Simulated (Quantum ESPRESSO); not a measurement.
# Magnetic state of Bi2Pt from several starts, part 2 of 2

Aim: find out which collinear order of Bi2Pt costs least.

Quantum ESPRESSO 7.5; PBE; plane waves with GBRV 1.5 PBE potentials, no spin-orbit coupling.

So far: The structure; Start 1: ferro +++.

## (3) Start 2: ferri ++−

File pw.in:

```
&CONTROL
  calculation = 'scf'
  prefix = 'pwscf'
  outdir = './tmp'
  pseudo_dir = './pseudo'
  disk_io = 'nowf'
/
&SYSTEM
  ibrav = 0
  celldm(1) = 8
  nat = 9
  ntyp = 3
  ecutwfc = 40
  ecutrho = 280
  nbnd = 85
  occupations = 'smearing'
  smearing = 'fd'
  degauss = 0.00367493
  nspin = 2
  starting_magnetization(1) = 0
  starting_magnetization(2) = 0.0375
  starting_magnetization(3) = -0.0375
/
&ELECTRONS
  conv_thr = 1.8d-08
  electron_maxstep = 150
  mixing_beta = 0.3
/
ATOMIC_SPECIES
Bi    208.9804 bi_pbe_v1.uspp.F.UPF
Pt1   195.0840 pt_pbe_v1.4.uspp.F.UPF
Pt2   195.0840 pt_pbe_v1.4.uspp.F.UPF
CELL_PARAMETERS alat
   1.5637418955324    0.0000000000000    0.0000000000000
  -0.7818709477662    1.3542402064889    0.0000000000000
   0.0000000000000    0.0000000000000    1.4993175228505
ATOMIC_POSITIONS crystal
Bi      0.0000000000    0.0000000000    0.3311953400
Bi      0.6666666700    0.3333333300    0.2128037100
Bi      0.3333333300    0.6666666700    0.2128037100
Bi      0.6125475400    0.0000000000    0.7339280400
Bi      0.0000000000    0.6125475400    0.7339280400
Bi      0.3874524600    0.3874524600    0.7339280400
Pt1     0.2657079800    0.0000000000    0.9999040400
Pt1     0.0000000000    0.2657079800    0.9999040400
Pt2     0.7342920200    0.7342920200    0.9999040400
K_POINTS automatic
6 6 6 0 0 0
```

Run with:

```
$ OMP_NUM_THREADS=1 mpirun -n 4 pw.x -nk 4 -in pw.in > pw.out
```

Log:

```text
[banner, memory and clock lines left out]
Program PWSCF v.7.5 starts

     Message from routine setup:
     using ibrav=0 with symmetry is DISCOURAGED, use correct ibrav instead

     bravais-lattice index     =            0
     lattice parameter (alat)  =       8.0000  a.u.
     unit-cell volume          =    1625.6399 (a.u.)^3
     number of atoms/cell      =            9
     number of atomic types    =            3
     number of electrons       =       138.00
     number of Kohn-Sham states=           85
     kinetic-energy cutoff     =      40.0000  Ry
     charge density cutoff     =     280.0000  Ry
     scf convergence threshold =      1.8E-08
     mixing beta               =       0.3000
     number of iterations used =            8  plain     mixing
     Exchange-correlation=  SLA  PW   PBX  PBC
                           (   1   4   3   4   0   0   0)

     celldm(1)=   8.000000  celldm(2)=   0.000000  celldm(3)=   0.000000
     celldm(4)=   0.000000  celldm(5)=   0.000000  celldm(6)=   0.000000

     crystal axes: (cart. coord. in units of alat)
               a(1) = (   1.563742   0.000000   0.000000 )
               a(2) = (  -0.781871   1.354240   0.000000 )
               a(3) = (   0.000000   0.000000   1.499318 )

     reciprocal axes: (cart. coord. in units 2 pi/alat)
               b(1) = (  0.639492  0.369211 -0.000000 )
               b(2) = (  0.000000  0.738421  0.000000 )
               b(3) = (  0.000000 -0.000000  0.666970 )

     PseudoPot. # 1 for Bi read from file:
     bi_pbe_v1.uspp.F.UPF
     Pseudo is Ultrasoft + core correction, Zval = 15.0

     PseudoPot. # 2 for Pt read from file:
     pt_pbe_v1.4.uspp.F.UPF
     Pseudo is Ultrasoft + core correction, Zval = 16.0

     PseudoPot. # 3 for Pt read from file:
     pt_pbe_v1.4.uspp.F.UPF
     Pseudo is Ultrasoft + core correction, Zval = 16.0

     atomic species   valence    mass     pseudopotential
     Bi               15.00   208.98040     Bi( 1.00)
     Pt1              16.00   195.08400     Pt( 1.00)
     Pt2              16.00   195.08400     Pt( 1.00)

     Starting magnetic structure
     atomic species   magnetization
     Bi              0.000
     Pt1             0.037
     Pt2            -0.037

      2 Sym. Ops. (no inversion) found

   Cartesian axes

     site n.     atom                  positions (alat units)
         1        Bi     tau(   1) = (   0.0000000   0.0000000   0.4965670  )
         2        Bi     tau(   2) = (   0.7818710   0.4514134   0.3190603  )
         3        Bi     tau(   3) = (  -0.0000000   0.9028268   0.3190603  )
         4        Bi     tau(   4) = (   0.9578663   0.0000000   1.1003912  )
         5        Bi     tau(   5) = (  -0.4789331   0.8295365   1.1003912  )
         6        Bi     tau(   6) = (   0.3029378   0.5247037   1.1003912  )
         7        Pt1    tau(   7) = (   0.4154987   0.0000000   1.4991736  )
         8        Pt1    tau(   8) = (  -0.2077494   0.3598324   1.4991736  )
         9        Pt2    tau(   9) = (   0.5741216   0.9944078   1.4991736  )

     number of k points=    68  Fermi-Dirac smearing, width (Ry)=  0.0037
                       cart. coord. in units 2pi/alat
        k(    1) = (   0.0000000   0.0000000   0.0000000), wk =   0.0046296
        k(    2) = (   0.0000000   0.0000000   0.1111617), wk =   0.0092593
        k(    3) = (   0.0000000   0.0000000   0.2223234), wk =   0.0092593
        k(    4) = (   0.0000000   0.0000000  -0.3334851), wk =   0.0046296
        k(    5) = (   0.0000000   0.1230702   0.0000000), wk =   0.0185185
        [... 63 further k-points ...]

     Dense  grid:   128427 G-vectors     FFT dimensions: (  72,  72,  64)

     Smooth grid:    55507 G-vectors     FFT dimensions: (  54,  54,  50)

     Check: negative core charge=   -0.000002
     Generating pointlists ...
     new r_m :   0.2671 (alat units)  2.1370 (a.u.) for type    1
     new r_m :   0.2671 (alat units)  2.1370 (a.u.) for type    2
     new r_m :   0.2671 (alat units)  2.1370 (a.u.) for type    3

     Initial potential from superposition of free atoms

     starting charge     130.4997, renormalised to     138.0000

     negative rho (up, down):  4.274E-01 4.201E-01
     Starting wfcs are   90 randomized atomic wfcs

     Self-consistent Calculation

     iteration #  1     ecut=    40.00 Ry     beta= 0.30
     Davidson diagonalization with overlap
     ethr =  1.00E-02,  avg # of iterations =  5.9

     negative rho (up, down):  4.030E-01 3.976E-01

     total energy              =   -1734.40200836 Ry
     estimated scf accuracy    <      31.68663587 Ry

     total magnetization       =     0.22 Bohr mag/cell
     absolute magnetization    =     0.88 Bohr mag/cell

     iteration #  2     ecut=    40.00 Ry     beta= 0.30
     Davidson diagonalization with overlap
     ethr =  1.00E-02,  avg # of iterations =  2.9

     negative rho (up, down):  4.009E-01 3.963E-01

     total energy              =   -1743.14359765 Ry
     estimated scf accuracy    <      14.55236819 Ry

     total magnetization       =     0.06 Bohr mag/cell
     absolute magnetization    =     0.13 Bohr mag/cell

     [... further iterations left out ...]

     iteration # 14     ecut=    40.00 Ry     beta= 0.30
     Davidson diagonalization with overlap
     ethr =  1.86E-10,  avg # of iterations =  2.1

     negative rho (up, down):  3.901E-01 3.901E-01

     total energy              =   -1743.86262456 Ry
     estimated scf accuracy    <       0.00000021 Ry

     total magnetization       =    -0.00 Bohr mag/cell
     absolute magnetization    =     0.00 Bohr mag/cell

     iteration # 15     ecut=    40.00 Ry     beta= 0.30
     Davidson diagonalization with overlap
     ethr =  1.50E-10,  avg # of iterations =  2.0

     negative rho (up, down):  3.901E-01 3.901E-01

     Magnetic moment per site  (integrated on atomic sphere of radius R)
     atom   1 (R=0.267)  charge= 11.9836  magn= -0.0000
     atom   2 (R=0.267)  charge= 11.9480  magn= -0.0000
     atom   3 (R=0.267)  charge= 11.9480  magn= -0.0000
     atom   4 (R=0.267)  charge= 11.9534  magn= -0.0000
     atom   5 (R=0.267)  charge= 11.9534  magn= -0.0000
     atom   6 (R=0.267)  charge= 11.9534  magn= -0.0000
     atom   7 (R=0.267)  charge= 13.9965  magn=  0.0001
     atom   8 (R=0.267)  charge= 13.9965  magn=  0.0001
     atom   9 (R=0.267)  charge= 13.9965  magn= -0.0000

     End of self-consistent calculation

     Number of k-points >= 100: set verbosity='high' to print the bands.

     the Fermi energy is    13.2089 ev

!    total energy              =   -1743.86262463 Ry
     estimated scf accuracy    <          5.8E-09 Ry
     smearing contrib. (-TS)   =      -0.00229851 Ry
     internal energy E=F+TS    =   -1743.86032612 Ry

     The total energy is F=E-TS. E is the sum of the following terms:
     one-electron contribution =    -541.48394256 Ry
     hartree contribution      =     363.07793666 Ry
     xc contribution           =    -558.78986518 Ry
     ewald contribution        =   -1006.66445504 Ry

     total magnetization       =    -0.00 Bohr mag/cell
     absolute magnetization    =     0.00 Bohr mag/cell

     convergence has been achieved in  15 iterations
```

Elapsed: 7.8 min, on 4 MPI ranks of Intel Xeon Platinum 8488C (Sapphire Rapids), shared host; peak memory 2.2 GiB.

Spin moment in the atom's sphere by atom:

| atom | spin moment in the atom's sphere (μB) |
| --- | --- |
| Bi1 | 0.0000 |
| Bi2 | 0.0000 |
| Bi3 | 0.0000 |
| Bi4 | 0.0000 |
| Bi5 | 0.0000 |
| Bi6 | 0.0000 |
| Pt7 | 0.0001 |
| Pt8 | 0.0001 |
| Pt9 | 0.0000 |

Numbers from this step:

- smearing term TS: 0.03127 eV
- magnetization: 0 μB
- absolute magnetization: 0 μB
- final state: non-magnetic

Valence density in the ac plane at fractional y = 0.000, with atoms of Bi and Pt within 0.2 Å of it. It is the smooth field of the valence electrons, not physical close to the nuclei.

Ten even steps from '0' (-0.3 e/Å³) to '9' (6.4 e/Å³), each cell a mean:
```
001788720000000000
001266210111100000
000111101245310000
000000001486720000
000000001571920000
000000001378510000
000000000122110000
000000000001000000
110000000000000011
631000000000000125
482000000000000148
282000000000000157
741000000000000126
211111000000000012
101133110000000000
001499510000000000
002810920000000000
```
Columns run along a (6.6 Å), rows up along c (6.3 Å). Atoms in or near the plane, at fractional coordinates: Bi at (0.00, 0.33), Bi at (0.61, 0.73), Pt at (0.27, 0.00).

## (4) Start 3: no spin polarisation

Changes to pw.in since step 3:

```diff
@@ -11,3 +11,3 @@
   nat = 9
-  ntyp = 3
+  ntyp = 2
   ecutwfc = 40
@@ -18,6 +18,2 @@
   degauss = 0.00367493
-  nspin = 2
-  starting_magnetization(1) = 0
-  starting_magnetization(2) = 0.0375
-  starting_magnetization(3) = -0.0375
 /
@@ -30,4 +26,3 @@
 Bi    208.9804 bi_pbe_v1.uspp.F.UPF
-Pt1   195.0840 pt_pbe_v1.4.uspp.F.UPF
-Pt2   195.0840 pt_pbe_v1.4.uspp.F.UPF
+Pt    195.0840 pt_pbe_v1.4.uspp.F.UPF
 CELL_PARAMETERS alat
@@ -43,5 +38,5 @@
 Bi      0.3874524600    0.3874524600    0.7339280400
-Pt1     0.2657079800    0.0000000000    0.9999040400
-Pt1     0.0000000000    0.2657079800    0.9999040400
-Pt2     0.7342920200    0.7342920200    0.9999040400
+Pt      0.2657079800    0.0000000000    0.9999040400
+Pt      0.0000000000    0.2657079800    0.9999040400
+Pt      0.7342920200    0.7342920200    0.9999040400
 K_POINTS automatic
```

Log:

```text
     [... lines left out ...]
Program PWSCF v.7.5 starts
     [... lines left out ...]
     number of atoms/cell      =            9
     [... lines left out ...]
     number of electrons       =       138.00
     number of Kohn-Sham states=           85
     kinetic-energy cutoff     =      40.0000  Ry
     charge density cutoff     =     280.0000  Ry
     scf convergence threshold =      1.8E-08
     [... lines left out ...]
      6 Sym. Ops. (no inversion) found
     [... lines left out ...]
     number of k points=    34  Fermi-Dirac smearing, width (Ry)=  0.0037
     [... lines left out ...]
     iteration # 14     ecut=    40.00 Ry     beta= 0.30
     [... lines left out ...]
     the Fermi energy is    13.2089 ev
!    total energy              =   -1743.86265103 Ry
     estimated scf accuracy    <          9.7E-09 Ry
     smearing contrib. (-TS)   =      -0.00229850 Ry
     [... lines left out ...]
     convergence has been achieved in  14 iterations
```

Wall time 2.1 min (4 MPI ranks); peak memory 1.2 GiB; 8.5 min of CPU time.

Numbers from this step:

```yaml
smearing_term_ts: 0.03127 eV
final_state: non-magnetic (no spin polarisation)
```

## (5) An input with a fault

One input was spoiled on purpose, to see how the program answers.

Changes to pw.in since step 4:

```diff
@@ -9,3 +9,2 @@
   ibrav = 0
-  celldm(1) = 8
   nat = 9
@@ -14,3 +13,3 @@
   ecutrho = 280
-  nbnd = 85
+  nbnd = 86
   occupations = 'smearing'
@@ -18,6 +17,9 @@
   degauss = 0.00367493
+  nspin = 2
+  starting_magnetization(1) = 0
+  starting_magnetization(2) = 0.0375
 /
 &ELECTRONS
-  conv_thr = 1.8d-08
-  electron_maxstep = 150
+  conv_thr = 9d-19
+  electron_maxstep = 100
   mixing_beta = 0.3
@@ -27,6 +29,6 @@
 Pt    195.0840 pt_pbe_v1.4.uspp.F.UPF
-CELL_PARAMETERS alat
-   1.5637418955324    0.0000000000000    0.0000000000000
-  -0.7818709477662    1.3542402064889    0.0000000000000
-   0.0000000000000    0.0000000000000    1.4993175228505
+CELL_PARAMETERS angstrom
+   6.6199725988    0.0000000000    0.0000000000
+  -3.3099862994    5.7330644429    0.0000000000
+   0.0000000000    0.0000000000    6.3472373200
 ATOMIC_POSITIONS crystal
```

Log:

```text
     [... lines left out ...]
Program PWSCF v.7.5 starts
     [... lines left out ...]
     number of atoms/cell      =            9
     [... lines left out ...]
     number of electrons       =       138.00
     number of Kohn-Sham states=           86
     kinetic-energy cutoff     =      40.0000  Ry
     charge density cutoff     =     280.0000  Ry
     scf convergence threshold =      9.0E-19
     [... lines left out ...]
      6 Sym. Ops. (no inversion) found
     [... lines left out ...]
     number of k points=    34  Fermi-Dirac smearing, width (Ry)=  0.0037
     [... lines left out ...]
     iteration # 15     ecut=    40.00 Ry     beta= 0.30
     [... lines left out ...]
[key lines of the parts left out:]
total energy              =   -1743.86262461 Ry
total magnetization       =    -0.00 Bohr mag/cell
```

It took 4 min on 4 MPI ranks; peak memory 1.6 GiB.

Residual by cycle:

cycle, log10 residual and a bar from the least value:
```
        1        2.6 ##############################
        2        2.3 #############################
        3        1.4 ##########################
        5       -0.4 #####################
        6        0.0 ######################
        7       -1.9 ################
        8       -1.0 ###################
        9       -2.1 ################
       10       -2.8 #############
       12       -5.4 ######
       13       -5.6 #####
       14       -7.3
```

The run was cut off at its time limit.

After 14 cycles the residual stands at 5.3e-8.

The fault put into the input: a threshold that can't be met.

## (6) The states side by side

An order is kept where moments of 0.15 μB or more survive with the typed signs; meshes match where a doubled cell samples the same k points as the first cell.

Orders:

| start | final state | typed order kept | energy over the lowest (meV a seeded atom) | largest site moment (μB) | net moment (μB a cell of the first run) | mesh matched | CPU time (s) |
| --- | --- | --- | --- | --- | --- | --- | --- |
| ferro +++ | non-magnetic | no | 0.1197 | 0 | 0 | yes | 926.3 |
| ferri ++- | non-magnetic | no | 0.1197 | 0 | 0 | yes | 1862 |
| no spin polarisation | non-magnetic | - | 0 | 0 | 0 | yes | 509.3 |

## (7) What came out

| Quantity | Value |
| --- | --- |
| lowest state found | non-magnetic (from ferro +++, ferri ++- and no spin polarisation) |
| largest site moment | 0 μB |

The lowest state carries no moment, and no start kept one. Only these 3 starts were compared; other wavevectors, canted and longer-period orders were not.

[Logs and program files are shortened in this print: banners, set-up blocks, solver, clock and traceback lines can be left out without a mark of their own.]

[Logs are printed without paths, hosts, clocks, repeated set-up lines and the standing remarks that a program may print on its own settings, such as how far it seeks lower states.]

[Hosts, paths, dates, database ids (printed as entryN), source tags and the programs' standing remarks are cut or masked in the printed files.]

[Where a cell is said to come from a database of computed structures, the database is the Materials Project.]
